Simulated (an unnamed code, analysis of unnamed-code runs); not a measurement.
# A defect in a sheet: Bi_S in monolayer ZrS3, part 2 of 2

Question: what does Bi_S cost in monolayer ZrS3, which spin state does it take, and where do its states lie against the vacuum level? Model: a cell of 72 host atoms with 1 S taken out and 1 Bi put in, with vacuum above and below.

unnamed code; plane-wave PAW DFT, PBE, LDA and PBEsol; supercells relaxed in a periodic cell with vacuum, the primitive cell and the final single points with the Coulomb interaction cut along the normal.

So far. Step 6 (Energies and states on the vacuum scale): Under PBE at the zone centre alone, the highest filled state is spin up, spread over 5 of 72 atoms, and the lowest empty one, 0.48 eV above it, is spin down, spread over 4 of 72 atoms.

### 6. Energies and states on the vacuum scale (continued)

Valence density in the ca plane at fractional y = 0.500, through the centre, with atoms of Zr and S and Bi within 0.45 Å of it. It is the smooth field of the valence electrons, not physical close to the nuclei.

Values in e/Å³, 13 rows by 16 columns, each cell a mean:
```
0.0 0.0 0.0 0.0 0.0 0.0 0.0 0.7 0.8 0.3 0.2 0.7 0.5 0.1 0.0 0.0
0.0 0.0 0.0 0.0 0.0 0.0 0.0 0.4 0.5 0.1 0.1 0.3 2.0 0.6 0.1 0.0
0.0 0.0 0.0 0.0 0.0 0.0 0.0 0.2 0.5 0.1 0.1 0.4 2.5 0.8 0.1 0.0
0.0 0.0 0.0 0.0 0.0 0.0 0.0 0.6 0.8 0.4 0.2 0.6 0.4 0.1 0.0 0.0
0.0 0.0 0.0 0.0 0.0 0.0 0.3 1.5 0.5 0.1 0.3 0.8 0.7 0.1 0.0 0.0
0.0 0.0 0.0 0.0 0.0 0.0 1.2 5.0 0.8 0.1 0.1 0.3 0.8 0.2 0.1 0.0
0.0 0.0 0.0 0.0 0.0 0.0 0.1 0.3 0.2 0.1 0.1 0.5 3.5 1.1 0.0 0.0
0.0 0.0 0.0 0.0 0.0 0.0 0.0 0.7 0.8 0.3 0.1 0.3 0.5 0.1 0.0 0.0
0.0 0.0 0.0 0.0 0.0 0.0 0.0 0.4 0.8 0.2 0.4 0.9 0.7 0.1 0.0 0.0
0.0 0.0 0.0 0.0 0.0 0.0 0.0 0.7 0.8 0.3 0.1 0.5 0.4 0.1 0.0 0.0
0.0 0.0 0.0 0.0 0.0 0.0 0.0 0.2 0.3 0.1 0.1 0.5 3.1 1.0 0.1 0.0
0.0 0.0 0.0 0.0 0.0 0.0 0.0 0.5 0.7 0.2 0.1 0.3 1.4 0.4 0.1 0.0
0.0 0.0 0.0 0.0 0.0 0.0 0.0 0.5 0.8 0.3 0.3 0.8 0.6 0.1 0.0 0.0
```
Columns run along c (16.0 Å, from fractional 0.22 to 0.63 of the cell), rows up along a (15.6 Å). Atoms in or near the plane, at fractional coordinates: Zr at (0.54, 0.17), S at (0.43, 0.07), S at (0.51, 0.33), S at (0.43, 0.26), Zr at (0.54, 0.50), S at (0.43, 0.40), S at (0.51, 0.67), Bi at (0.40, 0.59), Zr at (0.54, 0.83), S at (0.43, 0.74), S at (0.51, 0.00), S at (0.42, 0.93).

Formation energy from total energies, with S (S12 rings, Pnnm; not the stable S8 form) and Bi (A7 rhombohedral) as references:

```tsv
total moment (μB)	formation energy (eV)
1	1.65
```

At the limits that the elements set: 1.65 eV (S-rich) and 0.01 eV (Zr-rich); other compounds of these elements are not counted.

Levels in the gap that spread over about a quarter of the atoms at most (wider ones, and those within about 0.1 eV of an edge, are left out):

```tsv
spin	occupation	above the perfect sheet's valence top (eV)	atoms it spreads over
down	1.00	0.59	4.6
up	1.00	0.44	4.7
up	1.00	0.69	4.8
```

### 7. The same structures under LDA

LDA on the structures relaxed with PBE shows how much of the energy belongs to the functional at a fixed structure; lattice and atoms are not at rest under it.

The input, q0_M1.point.lda/input.yaml:

```yaml
crystal:
  lattice:
    - [15.57931895, 0.0, 0.0]
    - [0.0, 10.9537917, 0.0]
    - [0.0, 0.0, 39.0]
  atoms:
    - { symbol: Zr, position: [0.00023011, 4.424e-05, 0.46502164] }
    - { symbol: Zr, position: [0.16695628, 0.1667302, 0.53591051] }
[... 33 atom lines left out ...]
    - { symbol: S, position: [0.40362254, 0.49997427, 0.42568703] }
[... 1 atom line left out ...]
    - { symbol: S, position: [0.50091624, 0.33501276, 0.48785827] }
    - { symbol: Bi, position: [0.58540434, 0.50008621, 0.40378704] }
[... 17 atom lines left out ...]
    - { symbol: Zr, position: [0.66667154, 0.33291982, 0.46565975] }
[... 2 atom lines left out ...]
    - { symbol: S, position: [0.73967214, 0.50018822, 0.42805219] }
[... 4 atom lines left out ...]
    - { symbol: Zr, position: [0.66676013, 0.66727129, 0.46569335] }
[... 6 atom lines left out ...]
    - { symbol: S, position: [0.90070236, 0.6664953, 0.57634253] }
  periodic: [true, true, false]
basis:
  ecutwfc: 420
  xc_grid: 2
hamiltonian:
  xc: lda
kpoints:
  mp_grid: { grid: [1, 1, 1] }
magnetization:
  spin_polarized: true
  initial_magnetization: 1
  spin_locking: { lock_magnetization: hard }
scf:
  occupations: { method: fixed }
  max_iter: 100
output:
  forces: true
  eigenvalues: true
checkpoint:
  write: "../q0_M1.point.lda.run"
  compress: false
  write_wavefunctions: false
  write_every: 100000
```

Run with:

```bash
$ dft run input.yaml --threads 4 --pin off --max-ram 10362MiB --backend cpu --events-out ev --progress --plain --runs-dir out
```

It took 4.1 min on 4 threads of Arm Neoverse V1, shared host; peak memory 7.3 GiB.

Formation energy from total energies, with S (S12 rings, Pnnm; not the stable S8 form) and Bi (A7 rhombohedral) as references:

```tsv
total moment (μB)	formation energy (eV)
1	1.74
```

At the limits that the elements set: 1.74 eV (S-rich) and 0.03 eV (Zr-rich); other compounds of these elements are not counted.

Against PBE the formation energy goes from 1.65 to 1.74 eV.

### 8. The same structures under PBEsol

PBEsol on the structures relaxed with PBE shows how much of the energy belongs to the functional at a fixed structure; lattice and atoms are not at rest under it.

q0_M1.point.pbesol/input.yaml, as its differences from q0_M1.point.lda/input.yaml of step 7:

```diff
@@ -26,3 +26,3 @@
 hamiltonian:
-  xc: lda
+  xc: pbesol
 kpoints:
@@ -40,3 +40,3 @@
 checkpoint:
-  write: "../q0_M1.point.lda.run"
+  write: "../q0_M1.point.pbesol.run"
   compress: false
```

It took 3.8 min on 4 threads; peak memory 7.8 GiB.

Formation energy from total energies, with S (S12 rings, Pnnm; not the stable S8 form) and Bi (A7 rhombohedral) as references:

```tsv
total moment (μB)	formation energy (eV)
1	1.72
```

At the limits that the elements set: 1.72 eV (S-rich) and 0.02 eV (Zr-rich); other compounds of these elements are not counted.

Against PBE the formation energy goes from 1.65 to 1.72 eV.

### 9. Outcome

```
valence top of the perfect sheet below vacuum                               : 6.02 eV
gap of the perfect sheet (PBE)                                              : 1.18 eV
largest displacement, common shift taken out                                : 0.84 Å
atoms nearest to the centre                                                 : Bi 0.83, S 2.19, Zr 2.65, Zr 2.66, S 3.06, S 3.43, S 3.44 Å
formation energy, elements as references (PBE)                              : 1.65 eV
formation energy, elements as references (LDA)                              : 1.74 eV
formation energy, elements as references (PBEsol)                           : 1.72 eV
moment of the lowest state among those obtained                             : 1 μB
levels over 0.1 eV inside the gap, on about a quarter of the atoms or fewer : 3
```

Under PBE the neutral defect costs 1.65 eV against the perfect sheet and the elements' reference phases, with the moment held at 1 μB, the only one obtained. 3 localised Kohn–Sham levels lie inside the gap, counting those on about a quarter of the atoms or fewer and clear of the band edges; the highest filled one is 0.69 eV above the valence top. Across PBE, LDA and PBEsol the formation energy spans 0.09 eV on one structure. What this leaves open: the images lie 11.0 Å apart in the plane; semilocal functionals make the gap too small and spread bound carriers; Kohn–Sham levels are not transition levels, and excitons, strong in sheets, are left out; spin–orbit coupling, which matters for the heavy atoms here, is left out; a free-standing sheet, no substrate.

[Logs are printed without paths, hosts, clocks, repeated set-up lines and the standing remarks that a program may print on its own settings, such as how far it seeks lower states.]

[Hosts, paths, dates, database ids (printed as entryN), source tags and the programs' standing remarks are cut or masked in the printed files.]

[Maps of the electrostatic potential energy from the unnamed code leave out the sawtooth potential of an applied field or a dipole correction, so their vacuum need not be flat.]
